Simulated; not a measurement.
# HfS3 (layers cut from the bulk crystal): band gap by G0W0 on HSE06

Aim: the quasiparticle gap of HfS3 (layers cut from the bulk crystal), starting from HSE06.

Calculated with the unnamed code; HSE06, then G0W0 on it, plane waves, PAW.

## Step 1: The starting structure

The cell holds 8 atoms: 6 S and 2 Hf. Its edges and angles: a = 4.992 Å, b = 3.539 Å, c = 34.800 Å, α = 90.0°, β = 90.0°, γ = 90.0°. It derives from HfS3. Vacuum lies along c.

The structure was relaxed with PBEsol-D3(BJ). The runs that relaxed it are not among those shown. Spin-orbit coupling is left out unless a step names it. The Coulomb interaction is cut off across the vacuum.

The logs state that the PAW files were generated under PBE.

## Step 2: HSE06 levels on the mesh and at listed points

HSE06 mixes in a quarter of exact exchange at short range.

This step: DFT, HSE06, plane waves, PAW; PAW set soft_1.

input.yaml

```yaml
crystal:
  lattice:
    - [4.9917651798, 0.0, 0.0]
    - [0.0, 3.5386691292, 0.0]
    - [0.0, 0.0, 34.8]
  atoms:
    - { symbol: S, position: [0.4648247669, 0.75, 0.4163416915] }
    - { symbol: S, position: [0.8839803999, 0.75, 0.4163493427] }
    - { symbol: Hf, position: [0.6743789987, 0.25, 0.4605706274] }
    - { symbol: S, position: [0.1743810998, 0.25, 0.4861492344] }
    - { symbol: S, position: [0.6743778502, 0.75, 0.5138507656] }
    - { symbol: Hf, position: [0.1743799513, 0.75, 0.5394293726] }
    - { symbol: S, position: [0.9647785501, 0.25, 0.5836506573] }
    - { symbol: S, position: [0.3839341831, 0.25, 0.5836583085] }
  periodic: [true, true, false]
kpoints:
  mp_grid: { grid: [2, 4, 1] }
  band_path:
    path:
      - [0.0, 0.0, 0.0]
      - [0.5, 0.0, 0.0]
      - [0.5, 0.5, 0.0]
      - [0.0, 0.5, 0.0]
      - [0.2, 0.0, 0.0]
      - [0.05, 0.0, 0.0]
    npoints: 1
hamiltonian:
  xc: hse06
  pseudopotentials: { kind: paw, paw: { folder: soft_1 } }
scf:
  occupations: { method: fixed }
  n_extra_bands: 6
  convergence: { dr2_threshold: 1.0e-10 }
output:
  eigenvalues: true
  write_density: true
  write_potential: true
  elf: true
  volumetric_format: npy
```

Started as:

```sh
$ dft run input.yaml --threads 4 --pin off --max-ram 17510MiB --backend cpu --events-out ev --progress --plain --runs-dir out
```

Numbers of over 12 decimals in the logs are rounded to 6 here.

Log:

```text
scf.n_extra_bands = 6 over 44 filled bands (N_el = 88.0): the run solves 50 bands
exact exchange: scf.exx.singularity resolves to wigner_seitz, which cuts the screened interaction at the faces of the exchange supercell's Wigner-Seitz cell, so that each pair interacts once, at the shortest of its separations (the periodic images that this leaves out come, for a point-like exchange hole, to about 0.002 eV on a filled level). The cut falls within the interaction's reach, and what an exchange supercel [...]
Engine: dft, x86_64-unknown-linux-gnu
Pseudopotentials: kind: paw
Pseudopotential: S, paw, valence charge 6, recommended cutoff 420 eV (normal), soft_1/S.paw
Pseudopotential: Hf, paw, valence charge 26, recommended cutoff 420 eV (normal), soft_1/Hf.paw
Functional definition: HSE06
  parameter a = 0.25
  parameter omega = 0.11/bohr
  exchange = pbe_x - a*pbe_x_sr(omega) + a*exact_x_sr(omega)
  correlation = pbe_c
davidson cushion auto → on  (no smearing: the cushion is to keep the highest requested band from converging to the state above it; pin scf.eigensolver.cushion to override)
Crystal: 8 atoms, lattice volume = 614.714 Å³
Basis set: ecut = 420 eV, 12035 PW (Γ)
Bands: 50, of which v1, the nominal top of the filled ones, is band 44 counted from 1 (43 counted from 0)
Symmetry: 4 space group operations
Space group: P21/m (ITA 11), of the structure as read, at distance tolerance 8.5e-5 Å
k-points: 6 of 8
Non-local potential: S, projectors of the file, l = 0: 2, l = 1: 2, l = 2: 1
Non-local potential: Hf, projectors of the file, l = 0: 3, l = 1: 2, l = 2: 2, l = 3: 3
PAW form: soft (Blöchl's): semilocal exchange-correlation on the pseudo side does not see the compensation charge
PAW frozen core: S, regenerated for the run's functional, and the local potential with it (the file was generated under x = pbe(κ = 0.804, μ = 0.219515), c = pbe(β = 0.066725))
PAW frozen core: Hf, regenerated for the run's functional, and the local potential with it (the file was generated under x = pbe(κ = 0.804, μ = 0.219515), c = pbe(β = 0.066725))
PAW one-centre angular grid: S, 110 points (default); XC on 64 Gauss nodes
PAW one-centre angular grid: Hf, 590 points (default); XC on 64 Gauss nodes
Initial density: superposition of atomic densities (neutral atoms: chi_scale 0, normalization atom)
Initial wavefunctions: pseudopotential atomic-orbital guess
Functional: x = pbe(κ = 0.804, μ = 0.219515), c = pbe(β = 0.066725), warm-up for x = pbe(κ = 0.804, μ = 0.219515) + 0.25 (exact − pbe) at short range (hse, ω = 0.207870 Å⁻¹), c = pbe(β = 0.066725); HSE06 as pw.x's `hse` composes it (authors' and Libxc's form: `xc: wpbeh`)
iter 1 solved again at ethr=5.14e-3 eV; its pass at ethr=1.00e-1 eV (dr2=4.52e0 eV) is discarded
SCF iter   1: F=—  HF=-36867.041965 eV  |F-HF|=—  |Δ(HF+E_count)|=         —  Δρ=2.43e-2  dr2=4.72e0  ethr=5.14e-3  ⟨swp⟩=6.0  Hψ=1776  notcnv=0
preconditioner: auto → none  [insulator: Δε(μ)=1.448 eV  Ē_g=10.873 eV  n_scr=72 (ndim 8)  ℏωp=12.7 eV  f_vac=0.726]
SCF iter   2: F=—  HF=-36865.964808 eV  |F-HF|=—  |Δ(HF+E_count)|=    1.08e0  Δρ=1.12e-2  dr2=1.33e0  ethr=5.14e-3  ⟨swp⟩=4.2  Hψ=827  notcnv=0  defer=2
SCF iter   3: F=—  HF=-36865.889071 eV  |F-HF|=—  |Δ(HF+E_count)|=   7.57e-2  Δρ=7.02e-3  dr2=1.12e0  ethr=1.51e-3  ⟨swp⟩=5.0  Hψ=818  notcnv=0
iter 4 solved again at ethr=1.15e-4 eV; its pass at ethr=1.27e-3 eV (dr2=1.01e-1 eV) is discarded
SCF iter   4: F=—  HF=-36865.740998 eV  |F-HF|=—  |Δ(HF+E_count)|=   1.48e-1  Δρ=3.92e-3  dr2=1.03e-1  ethr=1.15e-4  ⟨swp⟩=3.3  Hψ=1410  notcnv=0
SCF iter   5: F=—  HF=-36865.722069 eV  |F-HF|=—  |Δ(HF+E_count)|=   1.89e-2  Δρ=1.69e-3  dr2=1.26e-2  ethr=1.15e-4  ⟨swp⟩=3.5  Hψ=716  notcnv=0
SCF iter   6: F=—  HF=-36865.722594 eV  |F-HF|=—  |Δ(HF+E_count)|=   5.25e-4  Δρ=5.07e-4  dr2=1.02e-3  ethr=1.43e-5  ⟨swp⟩=4.0  Hψ=828  notcnv=0
SCF iter   7: F=—  HF=-36865.722910 eV  |F-HF|=—  |Δ(HF+E_count)|=   3.16e-4  Δρ=1.09e-4  dr2=4.85e-5  ethr=1.16e-6  ⟨swp⟩=4.3  Hψ=956  notcnv=0
SCF iter   8: F=-36865.722874 eV  HF=-36865.722886 eV  |F-HF|=1.15e-5  |Δ(HF+E_count)|=   2.47e-5  Δρ=3.76e-5  dr2=1.47e-5  ethr=5.51e-8  ⟨swp⟩=4.3  Hψ=1035  notcnv=0
SCF 1 stopped early in 8 iterations: F = -36865.722874 eV  dr2 = 1.47e-5
  greatest PAW one-centre occupation: 0.998 electrons in one spin orbital (limit 2), on the Hf atom at site 5 (counted from 0), in its partial waves of l = 0
Initial density: handed on by an earlier stage of this run
Initial wavefunctions: those handed on with the density
Functional: x = pbe(κ = 0.804, μ = 0.219515) + 0.25 (exact − pbe) at short range (hse, ω = 0.207870 Å⁻¹), c = pbe(β = 0.066725); HSE06 as pw.x's `hse` composes it (authors' and Libxc's form: `xc: wpbeh`)
Exchange kernel: α = 0.2500, screened, ω = 0.2079 Å⁻¹, Wigner–Seitz truncation, v(0) = 986.4408 eV·Å³, q-mesh 2×4×1, nearest image of the exchange supercell L = 9.98 Å, pair-density grid 36×24×240, without the augmentation charges, whose exchange is taken in its separable form by FFT convolution over the k-point mesh (the finest that the files' search goes to), smooth part of the exact exchange by density-matrix convolution
Frozen-core exchange: fock
[...]
preconditioner: auto → none  [insulator: Δε(μ)=2.026 eV  Ē_g=13.805 eV  n_scr=72 (ndim 8)  ℏωp=12.7 eV  f_vac=0.732]
[...]
SCF iter   7: F=-36870.081763 eV  HF=-36870.081765 eV  |F-HF|=1.19e-6  |Δ(HF+E_count)|=   4.23e-5  Δρ=2.17e-5  dr2=4.82e-6  ethr=8.23e-8  ⟨swp⟩=3.8  Hψ=814  notcnv=0
SCF 2 stopped early in 7 iterations: F = -36870.081763 eV  dr2 = 4.82e-6
  greatest PAW one-centre occupation: 1.001 electrons in one spin orbital (limit 2), on the Hf atom at site 5 (counted from 0), in its partial waves of l = 0
hybrid outer 1: dexx = +4.185e-2 eV, tail = 1.96e-3 eV
Exchange kernel: α = 0.2500, screened, ω = 0.2079 Å⁻¹, Wigner–Seitz truncation, v(0) = 986.4408 eV·Å³, q-mesh 2×4×1, nearest image of the exchange supercell L = 9.98 Å, pair-density grid 36×24×240, without the augmentation charges, whose exchange is taken in its separable form by FFT convolution over the k-point mesh (the finest that the files' search goes to), smooth part of the exact exchange by density-matrix convolution
Frozen-core exchange: fock
SCF iter   1: F=—  HF=-36870.081216 eV  |F-HF|=—  |Δ(HF+E_count)|=         —  Δρ=3.50e-5  dr2=8.20e-6  ethr=1.12e-5  ⟨swp⟩=2.5  Hψ=666  notcnv=0
preconditioner: auto → none  [insulator: Δε(μ)=1.987 eV  Ē_g=13.587 eV  n_scr=72 (ndim 8)  ℏωp=12.7 eV  f_vac=0.732]
SCF iter   2: F=—  HF=-36870.081221 eV  |F-HF|=—  |Δ(HF+E_count)|=   4.43e-6  Δρ=1.58e-5  dr2=1.48e-6  ethr=8.63e-9  ⟨swp⟩=5.5  Hψ=1166  notcnv=0  defer=5
SCF iter   3: F=—  HF=-36870.081224 eV  |F-HF|=—  |Δ(HF+E_count)|=   3.59e-6  Δρ=6.85e-6  dr2=4.34e-7  ethr=9.42e-10  ⟨swp⟩=5.5  Hψ=1110  notcnv=0  defer=5
iter 4 solved again at ethr=3.16e-11 eV; its pass at ethr=4.07e-10 eV (dr2=2.78e-8 eV) is discarded
SCF iter   4: F=—  HF=-36870.081224 eV  |F-HF|=—  |Δ(HF+E_count)|=   6.62e-8  Δρ=1.85e-6  dr2=3.80e-8  ethr=3.16e-11  ⟨swp⟩=3.7  Hψ=1481  notcnv=0
SCF iter   5: F=—  HF=-36870.081224 eV  |F-HF|=—  |Δ(HF+E_count)|=   8.55e-8  Δρ=1.20e-6  dr2=2.36e-8  ethr=3.16e-11  ⟨swp⟩=5.2  Hψ=989  notcnv=0  defer=20
SCF iter   6: F=—  HF=-36870.081224 eV  |F-HF|=—  |Δ(HF+E_count)|=   1.01e-8  Δρ=3.52e-7  dr2=1.43e-9  ethr=2.57e-11  ⟨swp⟩=4.8  Hψ=897  notcnv=0
SCF iter   7: F=—  HF=-36870.081224 eV  |F-HF|=—  |Δ(HF+E_count)|=   6.55e-9  Δρ=3.18e-7  dr2=8.30e-10  ethr=2.58e-12 (applied; sched 1.00e-12)  ⟨swp⟩=8.7  Hψ=937  notcnv=0
SCF iter   8: F=-36870.081224 eV  HF=-36870.081224 eV  |F-HF|=1.46e-10  |Δ(HF+E_count)|=  3.06e-10  Δρ=7.96e-8  dr2=7.92e-11  ethr=2.03e-12 (applied; sched 1.00e-12)  ⟨swp⟩=3.0  Hψ=744  notcnv=0
SCF 3 converged in 8 iterations: F = -36870.081224 eV  dr2 = 7.92e-11
hybrid outer 2: dexx = +4.538e-6 eV, tail = 1.22e-7 eV, Δε = 6.54e-3 eV (about 1.87e-4 eV left of the loop's levels)
NSCF: frozen V_eff on 6 k-points
WARN: The output density's exchange-correlation potential varies sharply where the density is thin. Do not read a vacuum level from v_tot or v_xc, or from such a field of the output density. On a cell that repeats whose density bears no net charge and no dipole along the vacuum's axis use v_es (v_loc + v_h of the components); under efield.dipole_correction with no amplitude use v_es + v_field, which holds any externa [...]
hybrid SCF converged: 2 outer / 15 inner (+8 warm-up), last move |dexx| = 4.54e-6 eV, tail = 1.22e-7 eV
Stability not checked: this state was not tested for a lower state beside it, because the functional holds exact exchange (a hybrid, or Hartree-Fock), whose exchange loop this test does not read (fock_operator; see scf.lower_state_search)
Free energy (F): -36870.081224 eV
Frozen-core exchange: fock
Harris-Foulkes:  -36870.081224 eV  (|F-HF|=1.46e-10)
Internal energy: -36870.081224 eV  (E = F + TS)
E sigma→0 (E₀):  -36870.081224 eV
Fermi energy:    -6.572005 eV
--- Per-component energies (eV) ---
  E_band       = -1888.951023
  E_kinetic    = 1444.854455
  E_local      = -274179.330648  (includes V_loc(G=0)·N_el)
  E_nonlocal   = 299.481158
  E_hartree    = 135941.157555
  E_xc         = -852.220098
  E_vxc        = -803.238297  (∫ρ·V_xc dr)
  E_exx        = -298.851591  (= α·E_x^exact, valence–valence)
  E_paw        = -18941.557050  (= ΣΔE_a)
  E_vpaw       = 64.669590  (= ΣTr[D̂ρ^β])
  E_aug_tail   = 0.000152  (compensation charges beyond the density's cutoff)
  E_ewald      = 119714.640470
  E_core_change = 1.744374  (= ΣΔE_core)
  E_smearing   = -0.000000  (= −TS)
  E_closure    = -0.000000  (closes the sum)
  Σ components = -36870.081224   (vs F -36870.081224, Δ=-2.18e-11)
--- Band table (eV; the first three rows and the last of 6) ---
  k-point 0: bands = [... 40 lower, -6.8867, -6.7592, -6.5763, -6.5720, -4.5847, -3.6911, -1.6124, -1.3910, ... 2 higher]
  k-point 1: bands = [... 40 lower, -7.7889, -7.5788, -7.3215, -7.1881, -2.8404, -2.3942, -1.4798, -1.3123, ... 2 higher]
  k-point 2: bands = [... 40 lower, -8.6132, -8.6132, -7.4365, -7.4365, -1.7325, -1.7325, -0.9481, -0.9481, ... 2 higher]
  k-point 5: bands = [... 40 lower, -8.3427, -8.3427, -7.7372, -7.7372, -3.9091, -3.9091, -1.8281, -1.8281, ... 2 higher]
  the weakly bound empty levels are not read free of the cell's end (exact_exchange)
```

Elapsed: 2.8 min, on 4 threads of Intel Xeon 6975P-C (Granite Rapids), shared host; peak memory 8.4 GiB.

The column dr2 measures how far the density is from self-consistency, as an energy; F and HF (Harris–Foulkes) agree once it is small.

Numbers from this step:

```yaml
gap: 1.850 eV
valence_top_at: k = (0.200, 0.000, 0.000)
conduction_bottom_at: Γ
least_direct_gap: 1.967 eV
cell_height: 34.8 Å
thickness_between_outer_atoms: 5.823 Å
ionisation_potential_top_face: 6.435 eV
electron_affinity_top_face: 4.585 eV
exact_exchange_fraction: 0.25
```

Over mesh and listed points the gap is 1.850 eV, from k = (0.200, 0.000, 0.000) to k = Γ. The least direct gap found is 1.967 eV, at k = (0.050, 0.000, 0.000). On the 2×4×1 mesh alone the same run gives 1.987 eV, so that mesh misses an edge of HSE06: 1.987 − 1.850 = +0.137 eV. The program's warnings for this run: xc potential rough in thin density.

ELF in the ca plane at fractional y = 0.250, with atoms of Hf and S within 0.2 Å of it. It is the smooth field of the valence electrons, not physical close to the nuclei.

Ten even steps from '0' (0.00) to '9' (0.94), each cell a mean:
```
00000000000000000000110025764201588206997410
00000000000000000000111232111000378659997410
00000000000000000000003787400000035678864100
00000000000000000000016888610100001222210000
00000000000000000000016898610100001233210000
00000000000000000000003677300000036778864100
00000000000000000000111232221000378559997410
00000000000000000000110135764211588206997410
00000000000000000000000379987631487315885200
00000000000000000000001588437852256667752000
00000000000000000000001686006862135687531000
00000000000000000000001588537852256667752000
00000000000000000000000379987531488205985200
```
Columns run along c (16.0 Å, from fractional 0.21 to 0.67 of the cell), rows up along a (5.0 Å). Atoms in or near the plane, at fractional coordinates: Hf at (0.46, 0.67), S at (0.49, 0.17), S at (0.58, 0.96), S at (0.58, 0.38).

Electrostatic potential energy in the ca plane at fractional y = 0.250, with atoms of Hf and S within 0.2 Å of it. With pseudopotentials it is smooth inside the atoms' cores, unlike the true potential.

Ten even steps from '0' (-45 eV) to '9' (0 eV), each cell a mean:
```
99999999999999999999998888889999972010489999
99999999999999999999987545789999985002799999
99999999999999999999874111478999998657899999
99999999999999999999862132168999999889999999
99999999999999999999862131268999999889999999
99999999999999999999874111478999998657899999
99999999999999999999987555789999984001699999
99999999999999999999998887888999972010489999
99999999999999999999999986446899983000589999
99999999999999999999999972002788886224799999
99999999999999999999999960110688887667899999
99999999999999999999999972002789886213799999
99999999999999999999999987447899982000589999
```
Columns run along c (16.0 Å, from fractional 0.21 to 0.67 of the cell; values clipped at the 3rd and 97th percentile), rows up along a (5.0 Å). Atoms in or near the plane, at fractional coordinates: Hf at (0.46, 0.67), S at (0.49, 0.17), S at (0.58, 0.96), S at (0.58, 0.38).

(Continued in part 2 of 2.)

[Paths, hosts, dates, memory and timing lines, banners, echoed tables and standing remarks are left out of the program output.]

[Logs are printed without paths, hosts, clocks, repeated set-up lines and the standing remarks that a program may print on its own settings, such as how far it seeks lower states.]

[Runs of the session that timed out or met a known fault of the program may be left out.]

[Cells called generated may have been cut or substituted from an entry of the Crystallography Open Database or the Materials Project.]

[Hosts, paths, dates, database ids (printed as entryN), source tags and the programs' standing remarks are cut or masked in the printed files.]
